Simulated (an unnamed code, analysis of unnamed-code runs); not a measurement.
# Does Mg_In go to the (100) surface of InS?

Question: does neutral Mg_In prefer the (100) surface of InS or the inside, and by how much? The same defect is put at one site in each of several layers from the top towards the middle of one slab. Model: a cell of 48 host atoms with 1 In taken out and 1 Mg put in.

Method: plane-wave PAW DFT, PBEsol; a slab with vacuum, neutral defects, in the unnamed code.

Report form: the programs' logs are mostly left out.

## Step 1: Set-up

The cell holds 48 atoms: 23 In, 1 Mg and 24 S. Its edges and angles: a = 9.414 Å, b = 10.651 Å, c = 23.000 Å, α = 90.0°, β = 90.0°, γ = 90.0°. It derives from InS (space group Pnnm), repeated 2×1×1. Vacuum lies along c. Nearest the centre at fractional (0.490, 0.870, 0.688): Mg12 at 0.00 Å, S48 at 2.38 Å, S22 at 2.60 Å, In35 at 2.77 Å, S46 at 2.95 Å, In34 at 3.48 Å, In8 at 3.55 Å, S44 at 3.99 Å.

Coordinates:

```xyz
48
Lattice="9.4139 0.0000 0.0000 0.0000 10.6511 0.0000 0.0000 0.0000 23.0000" Properties=species:S:1:pos:R:3
In    2.4432    3.9437    7.1732
In    2.2588    6.7071    7.1748
In    0.6176    1.2380    8.3807
In    4.0772    9.4169    8.3832
In    2.9912    4.0625   10.6801
In    1.7098    6.5893   10.6794
In    0.6368    1.2627   12.3174
In    4.0622    9.3901   12.3193
In    2.9693    4.0875   14.6175
In    1.7329    6.5646   14.6178
In    0.0909    1.3816   15.8221
Mg    4.6156    9.2705   15.8228
S     2.1105    1.7007    6.4573
S     2.5893    8.9503    6.4572
S     4.5811    3.6818    8.6225
S     0.1209    6.9683    8.6222
S     2.2367    1.6507   10.4240
S     2.4604    9.0030   10.4270
S     4.5912    3.6761   12.5741
S     0.1115    6.9756   12.5749
S     2.2278    1.6415   14.3732
S     2.4753    9.0104   14.3768
S     4.4561    3.6233   16.5452
S     0.2424    7.0278   16.5433
In    7.1451    3.9456    7.1752
In    6.9615    6.7093    7.1733
In    5.3277    1.2357    8.3833
In    8.7898    9.4139    8.3832
In    7.6973    4.0627   10.6764
In    6.4145    6.5890   10.6771
In    5.3459    1.2645   12.3212
In    8.7699    9.3866   12.3202
In    7.6857    4.0916   14.6119
In    6.4300    6.5597   14.6133
In    4.7963    1.3831   15.8261
In    9.3185    9.2691   15.8257
S     6.8162    1.7022    6.4575
S     7.2961    8.9525    6.4599
S     9.2860    3.6835    8.6192
S     4.8234    6.9706    8.6214
S     6.9458    1.6495   10.4266
S     7.1703    9.0007   10.4258
S     9.2996    3.6765   12.5687
S     4.8140    6.9762   12.5701
S     6.9347    1.6461   14.3785
S     7.1797    9.0056   14.3782
S     9.1794    3.6276   16.5340
S     4.9390    7.0252   16.5372
```

The cell's shortest repeat is 9.4 Å.

## Step 2: The clean slab

The slab is cut stoichiometric, symmetric and without a dipole, at the in-plane lattice of the database's bulk structure, and all its atoms relax. Miller indices refer to pymatgen's conventional standard cell, whose axes can be ordered otherwise than in the space-group symbol.

The input, slab/input.yaml:

```yaml
crystal:
  lattice:
    - [4.706971, 0.0, 0.0]
    - [0.0, 10.651148, 0.0]
    - [0.0, 0.0, 23.0]
  atoms:
    - { symbol: In, position: [0.6257491, 0.3806566, 0.285058] }
    - { symbol: In, position: [0.3742509, 0.6193434, 0.285058] }
    - { symbol: In, position: [0.1257491, 0.1193434, 0.3710348] }
    - { symbol: In, position: [0.8742509, 0.8806566, 0.3710348] }
    - { symbol: In, position: [0.6257491, 0.3806566, 0.4570116] }
    - { symbol: In, position: [0.3742509, 0.6193434, 0.4570116] }
    - { symbol: In, position: [0.1257491, 0.1193434, 0.5429884] }
    - { symbol: In, position: [0.8742509, 0.8806566, 0.5429884] }
    - { symbol: In, position: [0.6257491, 0.3806566, 0.6289652] }
    - { symbol: In, position: [0.3742509, 0.6193434, 0.6289652] }
    - { symbol: In, position: [0.1257491, 0.1193434, 0.714942] }
    - { symbol: In, position: [0.8742509, 0.8806566, 0.714942] }
    - { symbol: S, position: [0.4612906, 0.1549786, 0.285058] }
    - { symbol: S, position: [0.5387094, 0.8450214, 0.285058] }
    - { symbol: S, position: [0.9612906, 0.3450214, 0.3710348] }
    - { symbol: S, position: [0.0387094, 0.6549786, 0.3710348] }
    - { symbol: S, position: [0.4612906, 0.1549786, 0.4570116] }
    - { symbol: S, position: [0.5387094, 0.8450214, 0.4570116] }
    - { symbol: S, position: [0.9612906, 0.3450214, 0.5429884] }
    - { symbol: S, position: [0.0387094, 0.6549786, 0.5429884] }
    - { symbol: S, position: [0.4612906, 0.1549786, 0.6289652] }
    - { symbol: S, position: [0.5387094, 0.8450214, 0.6289652] }
    - { symbol: S, position: [0.9612906, 0.3450214, 0.714942] }
    - { symbol: S, position: [0.0387094, 0.6549786, 0.714942] }
basis:
  ecutwfc: 420
  xc_grid: 2
hamiltonian:
  xc: pbesol
  pseudopotentials: { kind: paw, paw: { folder: soft_1 }, xc_functional: pbe }
kpoints:
  mp_grid: { grid: [2, 1, 1] }
scf:
  occupations: { method: fermi_dirac, width: 0.01 }
  max_iter: 80
relax:
  f_tol: 0.01
  max_steps: 100
  random_displacement: { amplitude: 0.03, seed: 2432 }
output:
  forces: true
  eigenvalues: true
```

Started as:

```bash
$ dft run input.yaml --threads 32 --pin off --max-ram 84787MiB --backend cuda --events-out ev --progress --plain --runs-dir out --max-vram 78GiB
```

It took 4.3 s on 1 × NVIDIA GB200 with 32 threads of Arm Neoverse V2, shared host; peak memory 1.2 GiB; 14 s of CPU time.

The steps of the relaxation:

```
step  energy less that of the first step (eV)  largest force component (eV/Å)
   1                                   0.0000                          1.7913
   2                                  -1.2101                          0.6579
   3                                  -1.8588                          0.4219
   4                                  -2.1854                          0.2216
   5                                  -2.3641                          0.1210
   6                                  -2.3751                          0.0240
   7                                  -2.3756                          0.0028
```

The atoms that moved most (Å, from the sites as typed, ahead of the random displacement, the mean shift of all atoms taken out):

```
atom      dx      dy      dz  length
 In2   0.468   0.156   0.567   0.752
In12   0.468  -0.157  -0.567   0.752
In11  -0.468   0.156  -0.567   0.752
 In1  -0.468  -0.156   0.567   0.752
 In6  -0.009   0.031   0.125   0.129
 In8  -0.009  -0.031  -0.125   0.129
 In7   0.009   0.031  -0.125   0.129
 In5   0.009  -0.031   0.125   0.129
```

Final coordinates:

```xyz
24
Lattice="4.7070 0.0000 0.0000 0.0000 10.6511 0.0000 0.0000 0.0000 23.0000" Properties=species:S:1:pos:R:3
In    2.4740    3.8985    7.1226
In    2.2265    6.7537    7.1227
In    0.6098    1.2491    8.4195
In    4.0906    9.4031    8.4195
In    2.9508    4.0243   10.6354
In    1.7493    6.6279   10.6354
In    0.5973    1.3024   12.3625
In    4.1028    9.3499   12.3624
In    2.9632    4.0774   14.5784
In    1.7370    6.5746   14.5785
In    0.1205    1.4280   15.8752
In    4.5799    9.2240   15.8753
S     2.2000    1.5734    6.5286
S     2.5006    9.0787    6.5286
S     4.6160    3.7187    8.5948
S     0.0843    6.9334    8.5948
S     2.2510    1.5819   10.4679
S     2.4493    9.0702   10.4678
S     4.6045    3.7447   12.5300
S     0.0958    6.9075   12.5301
S     2.2625    1.6078   14.4030
S     2.4378    9.0443   14.4031
S     4.5533    3.7530   16.4693
S     0.1470    6.8989   16.4694
```

With the common shift taken out, atoms move by up to 0.75 Å from the bulk-cut sites, and by up to 0.57 Å along the normal.

On a dense mesh the slab's energy differs by 59 meV an atom, so the supercells take one more k-point along each vector.

## Step 3: Does the supercell reconstruct?

The clean supercell is relaxed from displaced atoms, since a reconstruction that only the larger cell allows would otherwise be counted to the defect.

The input, pristine.relax/input.yaml:

```yaml
crystal:
  lattice:
    - [9.413942, 0.0, 0.0]
    - [0.0, 10.651148, 0.0]
    - [0.0, 0.0, 23.0]
  atoms:
    - { symbol: In, position: [0.26280529, 0.36601715, 0.30967975] }
    - { symbol: In, position: [0.2365069, 0.63408101, 0.30968323] }
    - { symbol: In, position: [0.06478119, 0.1172711, 0.36606375] }
    - { symbol: In, position: [0.43452726, 0.88282401, 0.36606428] }
[... 38 atom lines left out ...]
    - { symbol: S, position: [0.98911229, 0.35157966, 0.54478196] }
    - { symbol: S, position: [0.51017388, 0.64852394, 0.54478645] }
    - { symbol: S, position: [0.74033982, 0.15094772, 0.62621927] }
    - { symbol: S, position: [0.7589547, 0.84913435, 0.62621992] }
    - { symbol: S, position: [0.98367747, 0.35235817, 0.71605436] }
    - { symbol: S, position: [0.5156103, 0.64771518, 0.71606055] }
basis:
  ecutwfc: 420
  xc_grid: 2
hamiltonian:
  xc: pbesol
  pseudopotentials: { kind: paw, paw: { folder: soft_1 }, xc_functional: pbe }
kpoints:
  mp_grid: { grid: [2, 2, 1] }
scf:
  occupations: { method: fermi_dirac, width: 0.01 }
  max_iter: 100
output:
  forces: true
relax:
  f_tol: 0.015
  max_steps: 80
  random_displacement: { amplitude: 0.05, seed: 2441 }
```

It took 4.8 s on 1 × NVIDIA GB200 with 32 threads; peak memory 1.4 GiB; 19 s of CPU time.

Atoms end at most 0.18 Å from the small cell's positions, with the small cell's period kept: the change of k-points moves them, and the defects are built on these positions.

## Step 4: The defect, layer by layer

Each layer's defect is relaxed from random displacements. Layer 1 is shown in full.

The input, layer1_M1.relax/input.yaml:

```yaml
crystal:
  lattice:
    - [9.413942, 0.0, 0.0]
    - [0.0, 10.651148, 0.0]
    - [0.0, 0.0, 23.0]
  atoms:
    - { symbol: In, position: [0.25953506, 0.37025631, 0.31187733] }
    - { symbol: In, position: [0.23994226, 0.62970913, 0.31194874] }
    - { symbol: In, position: [0.06559993, 0.11622743, 0.36437722] }
    - { symbol: In, position: [0.43309918, 0.88411621, 0.36448654] }
    - { symbol: In, position: [0.31773669, 0.38141483, 0.46435005] }
    - { symbol: In, position: [0.18162373, 0.6186511, 0.46432053] }
    - { symbol: In, position: [0.06764567, 0.11855099, 0.53553832] }
    - { symbol: In, position: [0.43151282, 0.88160385, 0.53562184] }
[... 36 atom lines left out ...]
    - { symbol: S, position: [0.73663917, 0.15455093, 0.62515303] }
    - { symbol: S, position: [0.76267001, 0.84550311, 0.62513696] }
    - { symbol: S, position: [0.97508381, 0.34058564, 0.71887057] }
    - { symbol: S, position: [0.52464437, 0.65957535, 0.71900824] }
basis:
  ecutwfc: 420
  xc_grid: 2
hamiltonian:
  xc: pbesol
  pseudopotentials: { kind: paw, paw: { folder: soft_1 }, xc_functional: pbe }
kpoints:
  mp_grid: { grid: [2, 2, 1] }
magnetization:
  spin_polarized: true
  initial_magnetization: 1
  spin_locking: { lock_magnetization: hard }
scf:
  occupations: { method: fermi_dirac, width: 0.01 }
  max_iter: 100
output:
  forces: true
relax:
  f_tol: 0.03
  max_steps: 90
  random_displacement: { amplitude: 0.05, seed: 2433 }
```

The job ended after 14 s (1 × NVIDIA GB200 with 32 threads; peak memory 1.6 GiB; 69 s of CPU time).

Relaxation path:

```
step  energy less that of the first step (eV)  largest force component (eV/Å)
   1                                   0.0000                          0.7144
   2                                  -0.3995                          0.4047
   3                                  -0.4873                          0.1369
   4                                  -0.5032                          0.1114
   5                                  -0.5109                          0.0393
   6                                  -0.5053                          0.0697
   7                                  -0.5145                          0.0188
```

Relaxation step 6 was tried and not accepted.

The atoms that moved most (Å, from the sites as typed, ahead of the random displacement, the mean shift of all atoms taken out):

```
atom      dx      dy      dz  length
Mg12   0.092  -0.317  -0.216   0.395
 S48   0.128  -0.175   0.057   0.224
In33   0.128  -0.007  -0.065   0.144
 S23  -0.053   0.101  -0.007   0.114
In34   0.064  -0.077   0.042   0.108
 S22   0.069   0.039   0.068   0.105
 S43   0.049   0.014  -0.078   0.093
 In9  -0.076   0.009  -0.019   0.079
```

Neighbours of Mg12 at the end:

```
atom  distance (Å)
 S48         2.351
 S22         2.457
 S46         2.706
In35         3.152
In34         3.193
 In8         3.364
 S44         3.579
In10         3.892
```

All relaxations:

```
layer  depth (Å)  moment (μB)    outcome  structures computed  largest displacement from the input (Å)   time
    1       0.72            1  converged                    7                                     0.40   14 s
    2       1.93            1  converged                   21                                     1.35   31 s
    3       4.23            1  converged                    6                                     0.36  9.2 s
```

The relaxation ends 11 meV an atom lower than the displaced start, with a largest force component of 0.019 eV/Å.

## Step 5: Energies and states

Single points on the relaxed structures give the energies, all at one sampling, and show where the defect's states lie.

The input, layer2_M1.point.pbesol/input.yaml:

```yaml
crystal:
  lattice:
    - [9.413942, 0.0, 0.0]
    - [0.0, 10.651148, 0.0]
    - [0.0, 0.0, 23.0]
  atoms:
    - { symbol: In, position: [0.26875516, 0.36674629, 0.31126219] }
    - { symbol: In, position: [0.25321155, 0.62650021, 0.30961838] }
[... 21 atom lines left out ...]
    - { symbol: S, position: [-0.03346538, 0.65966762, 0.70078235] }
[... 8 atom lines left out ...]
    - { symbol: In, position: [0.71516037, 0.38712551, 0.6770725] }
    - { symbol: Mg, position: [0.73233341, 0.66247778, 0.6366674] }
[... 9 atom lines left out ...]
    - { symbol: S, position: [0.53859086, 0.65328686, 0.55295822] }
[... 1 atom line left out ...]
    - { symbol: S, position: [0.76404587, 0.88233405, 0.61361268] }
[... 1 atom line left out ...]
    - { symbol: S, position: [0.56319957, 0.65562053, 0.71780585] }
basis:
  ecutwfc: 420
  xc_grid: 2
hamiltonian:
  xc: pbesol
  pseudopotentials: { kind: paw, paw: { folder: soft_1 }, xc_functional: pbe }
kpoints:
  mp_grid: { grid: [2, 2, 1] }
magnetization:
  spin_polarized: true
  initial_magnetization: 1
  spin_locking: { lock_magnetization: hard }
scf:
  occupations: { method: fermi_dirac, width: 0.01 }
  max_iter: 80
output:
  forces: true
  eigenvalues: true
  eigenstates: { localisation: true }
  populations: true
  write_density: true
  write_potential: true
  volumetric_format: npy
checkpoint:
  write: "../layer2_M1.point.pbesol.run"
  compress: false
  write_wavefunctions: false
  write_every: 100000
```

Run time: 4.7 s. Hardware: 1 × NVIDIA GB200 with 32 threads; peak memory 3.4 GiB.

States next to the filling edge at the first k-point, on the run's own zero (eigenstates.tsv). The participation number counts the atoms that a state is spread over, of 48; bands count from 0.

```
spin  band  energy (eV)  occupation  participation  largest share on  share
down   220        0.170        1.00            6.7               S13   0.27
down   221        0.206        1.00           11.6               S38   0.21
down   222        0.210        1.00           10.4               S38   0.20
down   223        0.262        1.00           19.3               S13   0.14
down   224        0.283        1.00           13.0               S37   0.21
down   225        0.374        1.00           23.4               S48   0.10
down   226        1.411        0.00            9.2              In33   0.26
down   227        1.974        0.00           27.5              In35   0.07
down   228        2.068        0.00           31.7              In36   0.06
down   229        2.487        0.00           26.1              In26   0.09
down   230        2.531        0.00           27.8              In12   0.07
  up   221        0.189        1.00           15.0               S43   0.14
  up   222        0.204        1.00            6.0               S38   0.36
  up   223        0.256        1.00           17.5               S13   0.17
  up   224        0.279        1.00           12.1               S37   0.22
  up   225        0.363        1.00           23.4               S14   0.09
  up   226        0.998        1.00            8.7              In33   0.26
  up   227        1.928        0.00           24.9              In35   0.09
  up   228        2.052        0.00           31.4              In36   0.06
  up   229        2.467        0.00           24.9              In26   0.10
  up   230        2.515        0.00           29.0              In25   0.07
  up   231        2.748        0.00           29.2               In8   0.08
```

Under PBEsol, periodic cell with vacuum at the first k-point of a 2×2×1 Γ-centred mesh, the highest filled state is spin up, spread over 9 of 48 atoms, and the lowest empty one, 0.41 eV above it, is spin down, spread over 9 of 48 atoms.

The largest moments in the atoms' spheres: In33 0.11, S47 0.08, S45 0.06, S23 0.05, S48 0.03, S24 0.02 μB.

Against the clean slab and In (body-centred tetragonal) and Mg (hcp):

```
layer  depth (Å)  total moment (μB)  formation energy (eV)  against the deepest layer (eV)
    1       0.72                  1                   0.04                            0.15
    2       1.93                  1                  -0.21                           -0.10
    3       4.23                  1                  -0.11                            0.00
```

## Step 6: What came out

| Property | Result |
| --- | --- |
| highest less deepest of the layers obtained (PBEsol) | 0.15 eV |
| layer of the lowest energy (PBEsol), structures unlike | 2 |

What this shows: Under PBEsol Mg_In is 0.15 eV higher in layer 1 than in layer 3, 4.2 Å down. But host atoms moved by over 1.2 Å in layer 2 at 1 μB (1.4 Å): the surface or the defect's shell rebuilt itself there, so the layers are not compared like for like and these differences are no segregation energies. The clean slab's gap at this sampling is 1.47 eV. Limits: neutral states alone; one site a layer, which need not be the same crystallographic site in every layer, at most four layers; one defect on one side of the slab, 9.4 Å from its images and with no dipole correction; the deepest layer of so thin a slab is not yet bulk, and the thickness was not varied; the in-plane lattice is the database's, not relaxed here; no adsorbates, no temperature.

[Logs are printed without paths, hosts, clocks, repeated set-up lines and the standing remarks that a program may print on its own settings, such as how far it seeks lower states.]

[Hosts, paths, dates, database ids (printed as entryN), source tags and the programs' standing remarks are cut or masked in the printed files.]

[Maps of the electrostatic potential energy from the unnamed code leave out the sawtooth potential of an applied field or a dipole correction, so their vacuum need not be flat.]
